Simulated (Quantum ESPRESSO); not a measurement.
Consider Sc3InN (Pm-3m).

```xyz
5
Lattice="4.4482 0.0000 0.0000 0.0000 4.4482 0.0000 0.0000 0.0000 4.4482" Properties=species:S:1:pos:R:3 pbc="T T T"
In    0.0000    0.0000    0.0000
Sc    2.2241    0.0000    2.2241
Sc    0.0000    2.2241    2.2241
Sc    2.2241    2.2241    0.0000
N     2.2241    2.2241    2.2241
```

Absorber: atom 5, with 6 Sc at 2.22 Å (octahedral, site symmetry m-3m). Method: Quantum ESPRESSO XSpectra, PBEsol, excited-electron core hole (neutral cell), 10-atom cell with 6.3 Å between holes, 7×7×7 k points, dipole transitions, Lorentzian half width 0.3 eV up to 4 eV, rising linearly to 2.5 eV at 25 eV.

Where do the maxima of the N K edge fall?

Main maxima up to 24 eV above the zero (height): 0.8 eV (1.65), 2.7 eV (1.82), 3.5 eV (2.22), 5.0 eV (1.57), 6.8 eV (1.33) and 11.4 eV (0.94). A K edge sees empty p states; the first features are N p mixed into the empty d states of the Sc neighbours, and the broad ones above probably into the cations' higher empty bands. The total-energy difference is 402.43 eV. One term is added: -7.82 eV, since the hole is spin-paired here and a spin-polarised one costs that much less in the free atom (computed apart). The photon energy is then 394.61 eV. The functional leaves an error in such absolute values: in the free atom PBEsol prices this hole 1.8 eV below PBE (computed apart), and PBE is itself good to a few eV.

The N K spectrum (energy from the energy zero of the input (xe0, at the border of filled and empty states); intensity scaled to a mean of 1 over the first 20 eV; the points at xe0, where the cut of filled states can leave a spike, are interpolated):

| E (eV) | intensity |
| --- | --- |
| -2.0 | 0.06 |
| -1.5 | 0.08 |
| -1.0 | 0.11 |
| -0.5 | 0.20 |
| 0.0 | 0.53 |
| 0.5 | 1.30 |
| 1.0 | 1.53 |
| 1.5 | 1.09 |
| 2.0 | 1.14 |
| 2.5 | 1.78 |
| 3.0 | 1.76 |
| 3.5 | 2.20 |
| 4.0 | 1.37 |
| 4.5 | 1.35 |
| 5.0 | 1.57 |
| 5.5 | 1.48 |
| 6.0 | 1.34 |
| 6.5 | 1.28 |
| 7.0 | 1.32 |
| 7.5 | 1.19 |
| 8.0 | 1.00 |
| 8.5 | 0.84 |
| 9.0 | 0.78 |
| 9.5 | 0.78 |
| 10.0 | 0.82 |
| 10.5 | 0.88 |
| 11.0 | 0.93 |
| 11.5 | 0.94 |
| 12.0 | 0.89 |
| 12.5 | 0.80 |
| 13.0 | 0.70 |
| 13.5 | 0.62 |
| 14.0 | 0.58 |
| 14.5 | 0.56 |
| 15.0 | 0.57 |
| 15.5 | 0.59 |
| 16.0 | 0.62 |
| 16.5 | 0.65 |
| 17.0 | 0.67 |
| 17.5 | 0.68 |
| 18.0 | 0.69 |
| 18.5 | 0.69 |
| 19.0 | 0.69 |
| 19.5 | 0.70 |
| 20.0 | 0.72 |
| 20.5 | 0.73 |
| 21.0 | 0.73 |
| 21.5 | 0.73 |
| 22.0 | 0.73 |
| 22.5 | 0.73 |
| 23.0 | 0.72 |
| 23.5 | 0.72 |
| 24.0 | 0.72 |
| 24.5 | 0.72 |
| 25.0 | 0.72 |
| 25.5 | 0.72 |
| 26.0 | 0.72 |
| 26.5 | 0.72 |
| 27.0 | 0.71 |
| 27.5 | 0.70 |
| 28.0 | 0.69 |
| 28.5 | 0.67 |
| 29.0 | 0.66 |
| 29.5 | 0.65 |
| 30.0 | 0.65 |
| 30.5 | 0.64 |
| 31.0 | 0.64 |
| 31.5 | 0.63 |
| 32.0 | 0.63 |

The holes are only 6.3 Å apart, so the shape is probably not converged with cell size; no larger cell was run here. The structure is a published determination, not relaxed.

Run times and hardware (PBEsol, Sc3InN, cutoff 50 Ry), on shared hosts:

| program | run | atoms | k-mesh | core hole | hardware | wall time |
| --- | --- | --- | --- | --- | --- | --- |
| Quantum ESPRESSO's pw.x | SCF | 5 | 6×6×6 | – | 4 MPI ranks of Arm Neoverse V2 | 27 s |
| Quantum ESPRESSO's pw.x | SCF | 10 | 6×6×6 | XCH | 4 MPI ranks of Arm Neoverse V2 | 95 s |
| Quantum ESPRESSO's xspectra.x | a stored spectrum broadened anew | 10 | 7×7×7 | XCH | 1 thread of Arm Neoverse V2 | 4.2 s |

Each time is that of one step. Some steps read the files of earlier runs, which need not all be listed here.

[Banner, clock and machine lines of the logs are left out without a mark of their own.]

[Logs are printed without paths, hosts, clocks, repeated set-up lines and the standing remarks that a program may print on its own settings, such as how far it seeks lower states.]

[Hosts, paths, dates, database ids (printed as entryN), source tags and the programs' standing remarks are cut or masked in the printed files.]

[Lists of maxima count a maximum above −3 eV only where it reaches 4 % of the highest in the window and stands out from its surroundings by 2 % of it (1.5 % where it reaches 55 %); shoulders and weaker maxima are passed over, and of the rest the first, up to two pre-edge ones and the few strongest are named.]

[This study's Quantum ESPRESSO runs used version 7.5.]
